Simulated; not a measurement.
Records of electronic-structure calculations.

### Ti3Sb (Pm-3n): relaxation for a chemical potential

It takes space group Pm-3n (No. 223, cubic). The conventional cell has a = 5.151 Å, b = 5.151 Å, c = 5.151 Å, α = 90.00°, β = 90.00°, γ = 90.00°. Nearest to Ti lie 2 Ti at 2.58 Å and 4 Sb at 2.88 Å. Nearest to Sb lie 12 Ti at 2.88 Å. Farther neighbours are not listed.

```
method                                                  : plane-wave PAW DFT, PBEsol; relaxation of a reference phase for chemical potentials; PAW set soft_1
program                                                 : unnamed code
settings                                                : cutoff 420 eV, 8×8×8 k-mesh, smearing width 0.05 eV, PAW set soft 1, starting moments 0.7 0.7 0.7 0.7 0.7 0.7 0 0 μB
cost                                                    : 1 run, 86 s in all on 4 threads of Arm Neoverse V1, shared host (the runs of this entry)
notes                                                   : The program’s warnings: seeded moment not kept.
formation energy from Ti (hcp) and Sb (A7 rhombohedral) : -0.443 eV/atom
volume per atom, start and end                          : 17.89 and 17.09 Å³
cell vectors at the end, lengths                        : 5.151, 5.151, 5.151 Å
total moment per atom                                   : 0.00 μB
```

The cell shrank by 4.5 % in volume. The energy per atom is on the program's own zero and has a meaning only in differences between runs alike.

[Logs are printed without paths, hosts, clocks, repeated set-up lines and the standing remarks that a program may print on its own settings, such as how far it seeks lower states.]

[Hosts, paths, dates, database ids (printed as entryN), source tags and the programs' standing remarks are cut or masked in the printed files.]
